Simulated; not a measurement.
**The vacancy V_F in CaF2 (Fm-3m) at charge +1**

Wanted: the geometry of V_F at charge +1 in CaF2 (Fm-3m), and the states that it brings. We take a cell of 81 host atoms with 1 F taken out.

Calculated with an electronic-structure code; plane-wave PAW DFT, PBEsol; relaxation of all atoms of a supercell at fixed charge in a uniform background; PAW set soft_1.

## 1. Starting point

The cell holds 80 atoms: 27 Ca and 53 F. Cell: a = 11.498 Å, b = 11.498 Å, c = 11.498 Å, α = 60.0°, β = 60.0°, γ = 60.0°. It derives from CaF2 (space group Fm-3m). Nearest the centre at fractional (0.417, 0.417, 0.417): Ca42 at 2.35 Å, Ca48 at 2.35 Å, Ca66 at 2.35 Å, Ca40 at 2.35 Å, F38 at 2.71 Å, F32 at 2.71 Å, F14 at 2.71 Å, F11 at 2.71 Å. The cell carries charge +1.

Structure file:

```xyz
80
Lattice="0.0000 8.1305 8.1305 8.1305 0.0000 8.1305 8.1305 8.1305 0.0000" Properties=species:S:1:pos:R:3 pbc="T T T"
Ca    0.0000    0.0000    0.0000
F     4.0652    4.0652    4.0652
F     1.3550    1.3550    1.3550
Ca    2.7101    2.7101    0.0000
F     6.7754    6.7754    4.0652
F     4.0652    4.0652    1.3550
Ca    5.4203    5.4203    0.0000
F     9.4856    9.4856    4.0652
F     6.7754    6.7754    1.3550
Ca    2.7101    0.0000    2.7101
F     6.7754    4.0652    6.7754
F     4.0652    1.3550    4.0652
Ca    5.4202    2.7101    2.7101
F     9.4855    6.7754    6.7754
F     6.7754    4.0652    4.0652
Ca    8.1305    5.4203    2.7101
F    12.1957    9.4856    6.7754
F     9.4856    6.7754    4.0652
Ca    5.4203    0.0000    5.4203
F     9.4856    4.0652    9.4856
F     6.7754    1.3550    6.7754
Ca    8.1305    2.7101    5.4203
F    12.1957    6.7754    9.4856
F     9.4856    4.0652    6.7754
Ca   10.8407    5.4203    5.4203
F    14.9059    9.4856    9.4856
F    12.1957    6.7754    6.7754
Ca    0.0000    2.7101    2.7101
F     4.0652    6.7754    6.7754
F     1.3550    4.0652    4.0652
Ca    2.7101    5.4202    2.7101
F     6.7754    9.4855    6.7754
F     4.0652    6.7754    4.0652
Ca    5.4203    8.1305    2.7101
F     9.4856   12.1957    6.7754
F     6.7754    9.4856    4.0652
Ca    2.7101    2.7101    5.4202
F     6.7754    6.7754    9.4855
F     4.0652    4.0652    6.7754
Ca    5.4202    5.4202    5.4202
F     9.4855    9.4855    9.4855
Ca    8.1305    8.1305    5.4202
F    12.1957   12.1957    9.4855
F     9.4856    9.4856    6.7754
Ca    5.4203    2.7101    8.1305
F     9.4856    6.7754   12.1957
F     6.7754    4.0652    9.4856
Ca    8.1305    5.4202    8.1305
F    12.1957    9.4855   12.1957
F     9.4856    6.7754    9.4856
Ca   10.8407    8.1305    8.1305
F    14.9059   12.1957   12.1957
F    12.1957    9.4856    9.4856
Ca    0.0000    5.4203    5.4203
F     4.0652    9.4856    9.4856
F     1.3550    6.7754    6.7754
Ca    2.7101    8.1305    5.4203
F     6.7754   12.1957    9.4856
F     4.0652    9.4856    6.7754
Ca    5.4203   10.8407    5.4203
F     9.4856   14.9059    9.4856
F     6.7754   12.1957    6.7754
Ca    2.7101    5.4203    8.1305
F     6.7754    9.4856   12.1957
F     4.0652    6.7754    9.4856
Ca    5.4202    8.1305    8.1305
F     9.4855   12.1957   12.1957
F     6.7754    9.4856    9.4856
Ca    8.1305   10.8407    8.1305
F    12.1957   14.9059   12.1957
F     9.4856   12.1957    9.4856
Ca    5.4203    5.4203   10.8407
F     9.4856    9.4856   14.9059
F     6.7754    6.7754   12.1957
Ca    8.1305    8.1305   10.8407
F    12.1957   12.1957   14.9059
F     9.4856    9.4856   12.1957
Ca   10.8407   10.8407   10.8407
F    14.9059   14.9059   14.9059
F    12.1957   12.1957   12.1957
```

Known beforehand: the electronic dielectric constant, 2.32, and the static one, 8.08, computed on the host (DFPT, PBEsol).

The cell's shortest repeat is 11.5 Å.

## 2. Relaxation, PBEsol

Each atom starts 0.04 Å or so off its site in a random direction: a symmetric start keeps its symmetry, and would miss off-centre moves and Jahn–Teller distortions. Forces are taken at one point at (¼, ¼, ¼). The cell holds 1 electron fewer than the neutral one, with a uniform background that keeps it neutral on the whole.

qp1.relax/input.yaml

```yaml
crystal:
  lattice:
    - [0.0, 2.71015139, 2.71015139]
    - [2.71015139, 0.0, 2.71015139]
    - [2.71015139, 2.71015139, 0.0]
  atoms:
    - { symbol: Ca, position: [0.0, 0.0, 0.0] }
    - { symbol: F, position: [0.75, 0.75, 0.75] }
    - { symbol: F, position: [0.25, 0.25, 0.25] }
  supercell: [3, 3, 3]
  defects: [{ vacancy: 41 }]
total_charge: 1
basis:
  ecutwfc: 420
  xc_grid: 2
hamiltonian:
  xc: pbesol
  pseudopotentials: { kind: paw, paw: { folder: soft_1 }, xc_functional: pbe }
kpoints:
  mp_grid: { grid: [1, 1, 1], shift: [0.25, 0.25, 0.25] }
scf:
  occupations: { method: fixed }
  max_iter: 60
output:
  forces: true
  charged_corrections:
    epsilon: 2.32
    static_epsilon: 8.08
    defect_position: [0.416667, 0.416667, 0.416667]
relax:
  f_tol: 0.015
  max_steps: 60
  random_displacement: { amplitude: 0.04, seed: 5893 }
checkpoint:
  write: "../qp1.relax.run"
  compress: false
  write_wavefunctions: true
  write_every: 100000
```

The run is started by

```sh
dft run input.yaml --threads 32 --pin off --max-ram 84787MiB --backend cuda --events-out ev --progress --plain --runs-dir out --max-vram 78GiB
```

Numbers of over 12 decimals in the logs are rounded to 6 here.

Output:

```text
[... repeated set-up lines and file paths are left out, and long positions are rounded to six places ...]
Engine: dft, aarch64-unknown-linux-gnu
Pseudopotentials: kind: paw
Pseudopotential: Ca, paw, valence charge 10, recommended cutoff 420 eV (normal), soft_1/Ca.paw
Pseudopotential: F, paw, valence charge 7, recommended cutoff 420 eV (normal), soft_1/F.paw
Functional definition: PBEsol
  exchange = pbesol_x
  correlation = pbesol_c
[...]
Crystal: 80 atoms, lattice volume = 1074.916 Å³
Basis set: ecut = 420 eV, 20875 PW (Γ), exchange–correlation on 160×160×160 points (8 copies of the dense FFT grid, shifted against one another)
Bands: 400, of which v1, the nominal top of the filled ones, is band 320 counted from 1 (319 counted from 0)
Symmetry: 1 space group operations
k-points: 1
Non-local potential: Ca, projectors of the file, l = 0: 3, l = 1: 2, l = 2: 2
Non-local potential: F, projectors of the file, l = 0: 2, l = 1: 2, l = 2: 1
PAW form: soft (Blöchl's): semilocal exchange-correlation on the pseudo side does not see the compensation charge
PAW frozen core: Ca, regenerated for the run's functional, and the local potential with it (the file was generated under x = pbe(κ = 0.804, μ = 0.219515), c = pbe(β = 0.066725))
PAW frozen core: F, regenerated for the run's functional, and the local potential with it (the file was generated under x = pbe(κ = 0.804, μ = 0.219515), c = pbe(β = 0.066725))
PAW one-centre angular grid: Ca, 110 points (default); XC on 64 Gauss nodes
PAW one-centre angular grid: F, 110 points (default); XC on 64 Gauss nodes
Initial density: superposition of atomic densities (chi_scale 0.1, normalization cell, long waves kept (reshape's long-wave potential 0.34 eV rms))
Initial wavefunctions: pseudopotential atomic-orbital guess
[...]
Functional: x = pbesol(κ = 0.804, μ = 0.123457), c = pbesol(β = 0.046)
SCF iter   1: F=—  HF=-91115.630721 eV  |Δ(HF+E_count)|=         —  Δρ=1.72e-1  dr2=3.05e2  Hψ=1205
preconditioner: auto → Resta (q_TF=auto, 2.502 Å⁻¹)  ε∞=3.8  [insulator: Δε(μ)=1.875 eV  Ē_g=16.395 eV  n_scr=282 (ndim 8)  ℏωp=27.4 eV  f_vac=0.000  ε∞_Penn≈3.8]
SCF iter   2: F=—  HF=-91037.803090 eV  |Δ(HF+E_count)|=    7.78e1  Δρ=6.73e-2  dr2=3.45e1  Hψ=927
[...]
SCF iter  10: F=-91027.814623 eV  HF=-91027.814621 eV  |Δ(HF+E_count)|=   8.42e-6  Δρ=1.09e-5  dr2=1.70e-6  Hψ=1329
SCF 1 converged in 10 iterations: F = -91027.814623 eV  dr2 = 1.70e-6
  greatest PAW one-centre occupation: 0.995 electrons in one spin orbital (limit 2), on the Ca atom at site 12 (counted from 0), in its partial waves of l = 0
relax step   1: F+E_penalty+E_count = -91027.81462292 eV  Δ(F+E_penalty+E_count) = +0.000e0 eV  max|allowed force component| = 1.376e0 eV/Å  Δτ_max = 0.0000 Å  (10 SCF iters, dr2 threshold 5.63e-6 eV, accepted)
[... the SCF cycles and remarks between the steps are left out from here to the last step ...]
relax step   2: F+E_penalty+E_count = -91029.25185859 eV  Δ(F+E_penalty+E_count) = -1.437e0 eV  max|allowed force component| = 3.485e-1 eV/Å  Δτ_max = 0.1984 Å  (7 SCF iters, dr2 threshold 1.00e-4 eV, accepted)
relax step   3: F+E_penalty+E_count = -91029.51107963 eV  Δ(F+E_penalty+E_count) = -2.592e-1 eV  max|allowed force component| = 2.935e-2 eV/Å  Δτ_max = 0.1299 Å  (6 SCF iters, dr2 threshold 7.59e-6 eV, accepted)
[...]
SCF iter   1: F=—  HF=-91029.510835 eV  |Δ(HF+E_count)|=         —  Δρ=4.72e-4  dr2=1.15e-3  Hψ=839
[...]
SCF iter   2: F=—  HF=-91029.510584 eV  |Δ(HF+E_count)|=   2.51e-4  Δρ=2.24e-4  dr2=2.30e-4  Hψ=611
SCF iter   3: F=—  HF=-91029.510565 eV  |Δ(HF+E_count)|=   1.92e-5  Δρ=4.24e-5  dr2=1.36e-5  Hψ=562
SCF iter   4: F=—  HF=-91029.512067 eV  |Δ(HF+E_count)|=   1.50e-3  Δρ=2.43e-5  dr2=4.37e-6  Hψ=647
SCF iter   5: F=—  HF=-91029.512067 eV  |Δ(HF+E_count)|=   1.49e-7  Δρ=6.25e-6  dr2=4.71e-7  Hψ=611
SCF iter   6: F=-91029.512068 eV  HF=-91029.512068 eV  |Δ(HF+E_count)|=   3.91e-7  Δρ=2.35e-6  dr2=5.54e-8  Hψ=1127
SCF 4 converged in 6 iterations: F = -91029.512068 eV  dr2 = 5.54e-8
relax step   4: F+E_penalty+E_count = -91029.51206775 eV  Δ(F+E_penalty+E_count) = -9.881e-4 eV  max|allowed force component| = 7.149e-4 eV/Å  Δτ_max = 0.0103 Å  (6 SCF iters, accepted)
[...]
NSCF: frozen V_eff on 1 k-points
the band table was solved once a step of the walk had ended and its energy, with any forces and stress, was formed, with the checks that follow a solve (2190 applications of the Hamiltonian). They found nothing against the state; [...]
SCF converged after 6 iterations
Free energy (F): -91029.512068 eV
Harris-Foulkes:  -91029.512068 eV  (|F-HF|=4.36e-8)
Internal energy: -91029.512068 eV  (E = F + TS)
E sigma→0 (E₀):  -91029.512068 eV
Fermi energy:    3.232496 eV
--- Per-component energies (eV) ---
  E_band       = -4934.161577
  E_kinetic    = 17364.664019
  E_local      = -48074.259167  (includes V_loc(G=0)·N_el)
  E_nonlocal   = 7090.929938
  E_hartree    = 16997.347956
  E_xc         = -7478.371983
  E_vxc        = -9507.388065  (∫ρ·V_xc dr)
  E_paw        = -33276.649448  (= ΣΔE_a)
  E_vpaw       = -5802.857814  (= ΣTr[D̂ρ^β])
  E_aug_tail   = 0.036833  (compensation charges beyond the density's cutoff)
  E_ewald      = -43658.667128
  E_core_change = 5.456912  (= ΣΔE_core)
  E_smearing   = -0.000000  (= −TS)
  E_closure    = 0.000000  (closes the sum)
  E_deformation_potential = 15.343911  (in the stress; not in F)
  Σ components = -91029.512068   (vs F -91029.512068, Δ=0.00e0)
--- Forces (eV/Å), atoms counted from 1 ---
  atom   1  Ca    -0.00016993     0.00002765    -0.00002722
  atom   2  F     -0.00057821    -0.00036350    -0.00051792
  [... 2 atoms left out ...]
  atom   5  F     -0.00013596     0.00035145     0.00007815
  [... 1 atom left out ...]
  [... 74 more lines of this table ...]
  max |Σ_I F_I| component: 2.04e-5 eV/Å
--- Charged-cell corrections in eV (Makov–Payne, q = +1.000 e, ε = 8.080) ---
  F (periodic)     = -91029.512068  (uncorrected; the corrections below are reported, never added to it)
  E_corr1          = +0.251242  (monopole, q²α_M/2εL)
  F Makov-Payne    = -91029.260826  (F + E_corr1; no measured alignment; for a localised charge, not one spread in a band: unchecked)
  no potential alignment in this run, which stands beside a crystal: run the host's input off dft write-host-input, and read the two finished runs by dft place-levels (neither reads a slab, a wire or a sheet, whose cell leaves a vacuum)
--- Band table (eV) ---
  k-point 0: bands = ["-32.3322", "-32.3196", "-32.3160", "-32.3159", "-32.3125", "-32.3124", "-32.3116", "-32.3056", "-32.3056", [... rest cut ...]
--- Relaxed structure (4 steps of the walk, 4 accepted, 0 SCFs on fresh bases) ---
  F+E_penalty+E_count = -91029.51206775 eV   max|allowed force component| = 7.149e-4 eV/Å
  atoms:
    - { symbol: Ca, position: [0.000409, 0.000520, -7.309637792349201e-6] }
    - { symbol: F, position: [0.248264, 0.248384, 0.247854] }
    [... 2 atoms left out ...]
    - { symbol: F, position: [0.264907, 0.265061, 0.568134] }
    [... 1 atom left out ...]
  [... 74 more lines of this table ...]
```

Elapsed: 4 s, on 1 × NVIDIA GB200 with 32 threads of Arm Neoverse V2, shared host; peak memory 1.6 GiB.

The steps of the relaxation:

```
step  energy less that of the first step (eV)  largest force component (eV/Å)
   1                                   0.0000                          1.3756
   2                                  -1.4372                          0.3485
   3                                  -1.6965                          0.0293
   4                                  -1.6974                          0.0007
```

The atoms that moved most (Å, from the sites as typed, ahead of the random displacement, the mean shift of all atoms taken out):

```
atom      dx      dy      dz  length
 F14  -0.242   0.000   0.000   0.242
 F29   0.242   0.000   0.000   0.242
  F5   0.000   0.000   0.242   0.242
 F38   0.000   0.000  -0.241   0.241
 F11   0.000   0.241   0.000   0.241
 F32   0.000  -0.241   0.000   0.241
Ca42   0.092   0.092  -0.092   0.159
Ca66  -0.092   0.092   0.092   0.159
```

The largest force component ends at 0.0007 eV/Å, within the tolerance of 0.015 eV/Å. The energy fell by 1.70 eV, counted from the randomly displaced start.

Neighbours of the ideal centre at the end:

```
atom  distance (Å)
  F5         2.466
 F14         2.467
 F32         2.467
 F29         2.470
 F38         2.471
 F11         2.471
Ca42         2.503
Ca66         2.507
Ca40         2.507
Ca48         2.508
```

## 3. A series in cutoff

qp1.e250/input.yaml

```yaml
crystal:
  checkpoint: "../qp1.relax.run"
  host: checkpoint
total_charge: 1
basis:
  ecutwfc: 250
  xc_grid: 2
hamiltonian:
  xc: pbesol
  pseudopotentials: { kind: paw, paw: { folder: soft_1 }, xc_functional: pbe }
kpoints:
  mp_grid: { grid: [1, 1, 1], shift: [0.25, 0.25, 0.25] }
scf:
  occupations: { method: fixed }
  max_iter: 60
output:
  forces: true
  charged_corrections:
    epsilon: 2.32
    static_epsilon: 8.08
    defect_position: [0.416667, 0.416667, 0.416667]
  eigenvalues: true
checkpoint:
  write: "../qp1.e250.run"
  compress: false
  write_wavefunctions: false
  write_every: 100000
```

Single points on the same structure, on 1 × NVIDIA GB200 with 32 threads of Arm Neoverse V2, shared host:

```
    setting  threads  energy less the last (eV)  largest force (eV/Å)  SCF cycles   time  peak memory (GiB)
ecutwfc 250       32                   108.6338                 0.047          12  1.8 s                1.2
ecutwfc 300       32                    23.3412                 0.018          12  1.6 s                1.2
ecutwfc 350       32                     3.9729                 0.003          12  1.9 s                1.2
ecutwfc 420       32                     0.2005                 0.001          12  2.1 s                1.3
ecutwfc 500       32                     0.0555                 0.001          12  2.1 s                1.4
ecutwfc 600       32                     0.0190                 0.001          12  1.9 s                1.4
ecutwfc 750       32                     0.0000                 0.001          12  2.4 s                1.6
```

## 4. Outcome

```yaml
charge: +1
total_moment: none, the run has no spin polarisation
energy_gained_in_the_first_finished_relaxation_of_this_state_as_set_up: 1.70 eV, from the randomly displaced start
largest_displacement_from_the_ideal_sites: 0.24 Å
atoms_nearest_to_the_centre: F 2.47, F 2.47, F 2.47, F 2.47, F 2.47, F 2.47, Ca 2.50, Ca 2.51, Ca 2.51, Ca 2.51 Å
```

What this shows: At charge +1 the cell relaxes by 1.70 eV from its start (a figure that depends in part on that start) in its first finished relaxation; after the last one (PBEsol) atoms stand up to 0.24 Å from the ideal sites. The energy fell by 1.697 eV from the randomly displaced start; against the sites as typed, F14 ends farthest off, by 0.24 Å, once the mean shift is taken out. The character of the states at the filling edge was not obtained, because no run with that analysis finished for this charge. Keep in mind: one k-point off the zone centre stands for the whole zone; PBEsol makes the gap too small and tends to spread out bound carriers.

[Logs are printed without paths, hosts, clocks, repeated set-up lines and the standing remarks that a program may print on its own settings, such as how far it seeks lower states.]

[Hosts, paths, dates, database ids (printed as entryN), source tags and the programs' standing remarks are cut or masked in the printed files.]

[A defect's name tells the site on which it was built; relaxed atoms can leave that site.]

[For some hosts the program warned that the k-mesh of the response run may be too coarse for force constants and the static dielectric constant; such warnings are not shown here.]
